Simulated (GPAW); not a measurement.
# Al4C3 (R-3m): the Al K absorption edge, part 2 of 4

How do site, polarisation and core hole shape the Al K edge of Al4C3 (R-3m)?

GPAW 26.7.0; X-ray absorption from dipole matrix elements to empty bands, plane-wave PAW LDA.

So far. Step 2 (Ground state of the crystal): The mesh shows a gap of 1.54 eV, so the hole is first treated in a charged cell, without the excited electron. Step 3 (Spectrum without a core hole, Al atom 1): Main maxima below 24 eV (height): 1.1 eV (0.39), 5.5 eV (1.35), 7.5 eV (1.28), 10.5 eV (1.41) and 16.4 eV (1.20). A K edge sees empty p states on the absorber.

The database entry behind the starting cell is an old determination (1934), so it need not match the best structure at ambient conditions.

**4. Spectrum without a core hole, Al atom 3**

This cheap baseline ignores the attraction of the hole: it shows the absorber's empty states as they are in the ground state. The data set with a hole of occupation 0 only carries the core orbital.

The absorber has 3 C at 1.94 Å and 1 C at 2.22 Å (distorted tetrahedral, site symmetry 3m).

File xas.py:

```python
import numpy as np
from ase import Atoms
from ase.parallel import parprint, paropen
from gpaw import GPAW, PW, FermiDirac, Mixer, MixerDif, setup_paths
from gpaw.test import gen
setup_paths.insert(0, '.')
gen('Al', name='nch1s', xcname='LDA', corehole=(1, 0, 0), write_xml=True)
from gpaw.mpi import world
world.barrier()

atoms = Atoms('Al4C3',
    cell=[[1.6645, 0.96099952, 8.32666667],
     [-1.6645, 0.96099952, 8.32666667],
     [0, -1.92199905, 8.32666667]],
    scaled_positions=[[0.707, 0.707, 0.707],
     [0.293, 0.293, 0.293],
     [0.872, 0.872, 0.872],
     [0.128, 0.128, 0.128],
     [0, 0, 0],
     [0.783, 0.783, 0.783],
     [0.217, 0.217, 0.217]],
    pbc=True)
atoms.calc = calc = GPAW(legacy_gpaw=True, mode=PW(430), xc='LDA', setups={2: 'nch1s'},
    kpts={'size': (9, 9, 9), 'gamma': True}, occupations=FermiDirac(0.02),
    charge=0, mixer=Mixer(0.1, 5, 50), maxiter=150,
    convergence={'density': 0.0001}, txt='scf.txt')
energy = atoms.get_potential_energy() + calc.get_reference_energy()
ef = calc.get_fermi_level()
out = dict(energy=energy, fermi=ef, forces=atoms.get_forces().tolist())
parprint(f'all-electron energy {energy:.4f} eV, Fermi level {ef:.4f} eV')
ev = np.array([[calc.get_eigenvalues(k, s) for k in range(len(calc.get_ibz_k_points()))] for s in range(calc.get_number_of_spins())])
out['homo'], out['lumo'], out['counts'] = ev[ev < ef].max(), ev[ev > ef].min(), sorted(set((ev < ef).sum((0, 2)).tolist()))
out['filled'] = (ev[:, 0] < ef).sum(1).tolist()

from ase.units import Ha
from gpaw.xas import dipole_matrix_elements
nb = int(calc.get_number_of_electrons() / 2) + 51
top, nb = nb, nb + 8 + nb // 12
nscf = calc.fixed_density(kpts={'size': (6, 6, 6), 'gamma': True}, nbands=nb,
    convergence={'bands': top, 'eigenstates': 1e-5}, maxiter=60, txt='nscf.txt')
cell = atoms.cell.array
ops = [cell.T @ U.T @ np.linalg.inv(cell.T) for U in nscf.wfs.kd.symmetry.op_scc]
filled = [12]  # bands filled in the ground state, by spin
E = np.arange(-25, 34, 0.1)
fwhm = np.interp(E, [4, 25], [0.9, 3.5])
Y, X, zero, highest = 0, 0, 1e9, 1e9
for spin in range(nscf.get_number_of_spins()):
    wfs = nscf.wfs
    A = dipole_matrix_elements(wfs.setups[2])
    eps = np.zeros((wfs.kd.nibzkpts, nb))
    d = np.zeros((3, A.shape[1], wfs.kd.nibzkpts, nb), complex)
    for kpt in wfs.kpt_u:
        if kpt.s == spin and 2 in kpt.P_ani:
            eps[kpt.k] = kpt.eps_n * Ha
            d[:, :, kpt.k] = (kpt.weight * wfs.nspins / 2) ** 0.5 * np.inner(A, kpt.P_ani[2])
    world.sum(eps)
    world.sum(d)
    T = np.einsum('amkn,bmkn->abkn', d, d.conj()).real
    T = sum(np.einsum('ai,ijkn,bj->abkn', R, T, R) for R in ops) / len(ops)
    empty = np.ones_like(eps, bool) & (np.arange(nb) >= filled[spin])
    zero, highest = min(zero, eps[empty].min()), min(highest, eps[:, top - 1].min())
    lines = [(eps, T, empty)] if spin == 0 else lines + [(eps, T, empty)]
for eps, T, empty in lines:
    f = np.einsum('aakn->akn', T).reshape(3, -1)
    x = eps.ravel() - zero
    w = np.interp(x, E, fwhm) / 2.35482
    g = np.exp(-0.5 * ((E[:, None] - x) / w) ** 2) / (w * (2 * np.pi) ** 0.5)
    Y = Y + (f * empty.ravel()) @ g.T
    X = X + (f * ~empty.ravel()) @ g.T
out.update(E=E.round(2).tolist(), xas=Y.tolist(), xes=X.tolist(), zero=zero, valid=highest - zero, nk=len(eps), nb=nb)
for i in range(0, len(E), 10):
    parprint(f'{E[i]:7.2f}', *(f'{v:10.3e}' for v in Y[:, i]))
import json
with paropen('out.json', 'w') as f:
    json.dump(out, f)
```

Started as:

```sh
$ OMP_NUM_THREADS=1 mpirun -n 4 gpaw python xas.py
```

Numbers of over 12 decimals in the logs are rounded to 6 here.

Output:

```text
Input parameters:
  convergence: {density: 0.0001}
  kpts: {gamma: True,
         size: (9, 9, 9)}
  maxiter: 150
  mixer: {backend: pulay,
          beta: 0.1,
          method: separate,
          nmaxold: 5,
          weight: 50}
  mode: {ecut: 430.0,
         name: pw}
  occupations: {fixmagmom: False,
                name: fermi-dirac,
                width: 0.02}
  setups: {2: nch1s}

Initialize ...

[...]
*p    :     0.897711
*d    :     0.000000
--------------------------------

Diagonalizing with gridspacing h=0.050

state   all-electron     PAW
-------------------------------
3s:      -0.287726    -0.287811
3p:      -0.102289    -0.102345
*d:                    0.027274
*f:                    0.064816
-------------------------------
all-electron energy -29417.9039 eV, Fermi level 7.5200 eV
[...]
32.00  5.466e-06  5.466e-06  4.194e-06
  33.00  5.099e-06  5.097e-06  4.451e-06
[key lines of the parts left out:]
Converged after 15 iterations.
Dipole moment: (-0.000000, -0.000000, 0.000000) |e|*Ang
Free energy:    -47.811013
Fermi level: 7.52000
```

Elapsed: 3.9 min, on 4 MPI ranks of Arm Neoverse V2, shared host; peak memory 0.46 GiB.

The Al K spectrum, Al atom 3, no core hole (energy from the lowest empty level; intensity scaled to a mean of 1 over the first 20 eV; polarised curves are means over the symmetry-equivalent atoms):

| E (eV) | isotropic | ε ⊥ c | ε ∥ c |
| --- | --- | --- | --- |
| -2.0 | 0.00 | 0.00 | 0.00 |
| -1.5 | 0.00 | 0.00 | 0.00 |
| -1.0 | 0.00 | 0.00 | 0.00 |
| -0.5 | 0.00 | 0.00 | 0.00 |
| 0.0 | 0.00 | 0.00 | 0.01 |
| 0.5 | 0.04 | 0.03 | 0.06 |
| 1.0 | 0.12 | 0.08 | 0.20 |
| 1.5 | 0.20 | 0.11 | 0.39 |
| 2.0 | 0.38 | 0.17 | 0.79 |
| 2.5 | 0.42 | 0.20 | 0.88 |
| 3.0 | 0.42 | 0.22 | 0.83 |
| 3.5 | 0.49 | 0.29 | 0.88 |
| 4.0 | 0.64 | 0.38 | 1.15 |
| 4.5 | 0.74 | 0.43 | 1.37 |
| 5.0 | 0.78 | 0.50 | 1.34 |
| 5.5 | 0.91 | 0.64 | 1.44 |
| 6.0 | 1.04 | 0.86 | 1.41 |
| 6.5 | 1.17 | 1.12 | 1.26 |
| 7.0 | 1.28 | 1.32 | 1.18 |
| 7.5 | 1.32 | 1.39 | 1.19 |
| 8.0 | 1.23 | 1.24 | 1.22 |
| 8.5 | 1.12 | 1.07 | 1.22 |
| 9.0 | 1.08 | 1.02 | 1.22 |
| 9.5 | 1.12 | 1.05 | 1.27 |
| 10.0 | 1.22 | 1.17 | 1.32 |
| 10.5 | 1.32 | 1.30 | 1.35 |
| 11.0 | 1.37 | 1.37 | 1.36 |
| 11.5 | 1.36 | 1.34 | 1.40 |
| 12.0 | 1.30 | 1.21 | 1.48 |
| 12.5 | 1.23 | 1.07 | 1.56 |
| 13.0 | 1.21 | 1.01 | 1.59 |
| 13.5 | 1.18 | 1.01 | 1.51 |
| 14.0 | 1.10 | 0.98 | 1.34 |
| 14.5 | 0.98 | 0.89 | 1.17 |
| 15.0 | 0.89 | 0.79 | 1.09 |
| 15.5 | 0.86 | 0.73 | 1.11 |
| 16.0 | 0.89 | 0.75 | 1.17 |
| 16.5 | 0.98 | 0.85 | 1.24 |
| 17.0 | 1.12 | 1.03 | 1.28 |
| 17.5 | 1.28 | 1.27 | 1.30 |
| 18.0 | 1.44 | 1.51 | 1.30 |
| 18.5 | 1.58 | 1.73 | 1.27 |
| 19.0 | 1.66 | 1.88 | 1.23 |
| 19.5 | 1.69 | 1.94 | 1.17 |
| 20.0 | 1.66 | 1.94 | 1.10 |
| 20.5 | 1.60 | 1.88 | 1.02 |
| 21.0 | 1.51 | 1.79 | 0.95 |
| 21.5 | 1.41 | 1.68 | 0.88 |
| 22.0 | 1.32 | 1.56 | 0.82 |
| 22.5 | 1.22 | 1.45 | 0.76 |
| 23.0 | 1.13 | 1.34 | 0.71 |
| 23.5 | 1.06 | 1.24 | 0.69 |
| 24.0 | 1.01 | 1.17 | 0.69 |
| 24.5 | 0.99 | 1.12 | 0.71 |
| 25.0 | 0.98 | 1.09 | 0.75 |
| 25.5 | 0.98 | 1.07 | 0.79 |
| 26.0 | 0.98 | 1.06 | 0.81 |
| 26.5 | 0.97 | 1.04 | 0.82 |
| 27.0 | 0.95 | 1.02 | 0.80 |
| 27.5 | 0.92 | 1.01 | 0.75 |
| 28.0 | 0.90 | 1.00 | 0.70 |
| 28.5 | 0.87 | 0.99 | 0.64 |
| 29.0 | 0.84 | 0.97 | 0.58 |

Main maxima below 24 eV (height): 7.4 eV (1.32), 11.2 eV (1.37) and 19.5 eV (1.69). 

The same matrix elements for filled bands give the Al K emission of Al atom 3 (ground-state approximation; energy from the lowest empty level, largest value 1):

| E (eV) | emission |
| --- | --- |
| -24.00 | 0.00 |
| -23.25 | 0.00 |
| -22.50 | 0.00 |
| -21.75 | 0.00 |
| -21.00 | 0.00 |
| -20.25 | 0.00 |
| -19.50 | 0.00 |
| -18.75 | 0.00 |
| -18.00 | 0.00 |
| -17.25 | 0.00 |
| -16.50 | 0.00 |
| -15.75 | 0.00 |
| -15.00 | 0.00 |
| -14.25 | 0.01 |
| -13.50 | 0.05 |
| -12.75 | 0.11 |
| -12.00 | 0.26 |
| -11.25 | 0.37 |
| -10.50 | 0.07 |
| -9.75 | 0.00 |
| -9.00 | 0.01 |
| -8.25 | 0.06 |
| -7.50 | 0.21 |
| -6.75 | 0.31 |
| -6.00 | 0.33 |
| -5.25 | 0.44 |
| -4.50 | 0.62 |
| -3.75 | 0.76 |
| -3.00 | 0.97 |
| -2.25 | 0.70 |
| -1.50 | 0.21 |
| -0.75 | 0.01 |
| 0.00 | 0.00 |
| 0.75 | 0.00 |
| 1.50 | 0.00 |
| 2.25 | 0.00 |
| 3.00 | 0.00 |

Emission maxima: -11.4 eV (0.38), -4.6 eV (0.64) and -3.2 eV (1.00).

**5. Reference energy of the supercell**

The photon energy needs a difference of total energies, so the cell and mesh of the coming hole run are first run without a hole.

File scf.py:

```python
import numpy as np
from ase import Atoms
from ase.parallel import parprint, paropen
from gpaw import GPAW, PW, FermiDirac, Mixer, MixerDif, setup_paths
from gpaw.test import gen
setup_paths.insert(0, '.')
gen('Al', name='nch1s', xcname='LDA', corehole=(1, 0, 0), write_xml=True)
from gpaw.mpi import world
world.barrier()

atoms = Atoms('Al16C12',
    cell=[[6.658, 0, 0],
     [3.329, -5.76599714, 0],
     [-3.329, 1.92199905, -8.32666667]],
    scaled_positions=[[0.293, 0.293, 0.879],
     [0.293, 0.793, 0.879],
     [0.793, 0.293, 0.879],
     [0.793, 0.793, 0.879],
     [0.707, 0.707, 0.121],
     [0.707, 0.207, 0.121],
     [0.207, 0.707, 0.121],
     [0.207, 0.207, 0.121],
     [0.128, 0.128, 0.384],
     [0.128, 0.628, 0.384],
     [0.628, 0.128, 0.384],
     [0.628, 0.628, 0.384],
     [0.872, 0.872, 0.616],
     [0.872, 0.372, 0.616],
     [0.372, 0.872, 0.616],
     [0.372, 0.372, 0.616],
     [0, 0, 0],
     [0, 0.5, 0],
     [0.5, 0, 0],
     [0.5, 0.5, 0],
     [0.217, 0.217, 0.651],
     [0.217, 0.717, 0.651],
     [0.717, 0.217, 0.651],
     [0.717, 0.717, 0.651],
     [0.783, 0.783, 0.349],
     [0.783, 0.283, 0.349],
     [0.283, 0.783, 0.349],
     [0.283, 0.283, 0.349]],
    pbc=True)
atoms.calc = calc = GPAW(legacy_gpaw=True, mode=PW(430), xc='LDA', setups={0: 'nch1s'},
    kpts={'size': (3, 3, 3), 'gamma': True}, occupations=FermiDirac(0.02),
    charge=0, mixer=Mixer(0.1, 5, 50), maxiter=150,
    convergence={'density': 0.0001}, txt='scf.txt')
energy = atoms.get_potential_energy() + calc.get_reference_energy()
ef = calc.get_fermi_level()
out = dict(energy=energy, fermi=ef, forces=atoms.get_forces().tolist())
parprint(f'all-electron energy {energy:.4f} eV, Fermi level {ef:.4f} eV')
ev = np.array([[calc.get_eigenvalues(k, s) for k in range(len(calc.get_ibz_k_points()))] for s in range(calc.get_number_of_spins())])
out['homo'], out['lumo'], out['counts'] = ev[ev < ef].max(), ev[ev > ef].min(), sorted(set((ev < ef).sum((0, 2)).tolist()))
out['filled'] = (ev[:, 0] < ef).sum(1).tolist()
import json
with paropen('out.json', 'w') as f:
    json.dump(out, f)
```

Started as:

```sh
$ OMP_NUM_THREADS=1 mpirun -n 4 gpaw python scf.py
```

Output:

```text
Input parameters:
  convergence: {density: 0.0001}
  kpts: {gamma: True,
         size: (3, 3, 3)}
  maxiter: 150
  mixer: {backend: pulay,
          beta: 0.1,
          method: separate,
          nmaxold: 5,
          weight: 50}
  mode: {ecut: 430.0,
         name: pw}
  occupations: {fixmagmom: False,
                name: fermi-dirac,
                width: 0.02}
  setups: {0: nch1s}

Initialize ...

[...]
warnings.warn('Using symmetrized grid: ({},{},{}).\n'.format(*N_c))
<dir> UserWarning: Using symmetrized grid: (45,45,45).

  warnings.warn('Using symmetrized grid: ({},{},{}).\n'.format(*N_c))
<dir> UserWarning: Initial realspace grid (32,32,45) inconsistent with symmetries.
  warnings.warn(
<dir> UserWarning: Using symmetrized grid: (45,45,45).

  warnings.warn('Using symmetrized grid: ({},{},{}).\n'.format(*N_c))
all-electron energy -117671.5633 eV, Fermi level 7.8143 eV
[key lines of the parts left out:]
Converged after 18 iterations.
Dipole moment: (-0.000000, 0.000000, -0.000000) |e|*Ang
Free energy:   -191.191925
Fermi level: 7.81426
```

Elapsed: 56 s, on 4 MPI ranks; peak memory 0.34 GiB; 3.8 min of CPU time.

Reference energy: -117671.563 eV with the cores included.

[end of part 2 of 4]

[Banner, clock and machine lines of the logs are left out without a mark of their own.]

[Logs are printed without paths, hosts, clocks, repeated set-up lines and the standing remarks that a program may print on its own settings, such as how far it seeks lower states.]

[Hosts, paths, dates, database ids (printed as entryN), source tags and the programs' standing remarks are cut or masked in the printed files.]

[Lists of maxima count a maximum above −3 eV only where it reaches 4 % of the highest in the window and stands out from its surroundings by 2 % of it (1.5 % where it reaches 55 %); shoulders and weaker maxima are passed over, and of the rest the first, up to two pre-edge ones and the few strongest are named.]
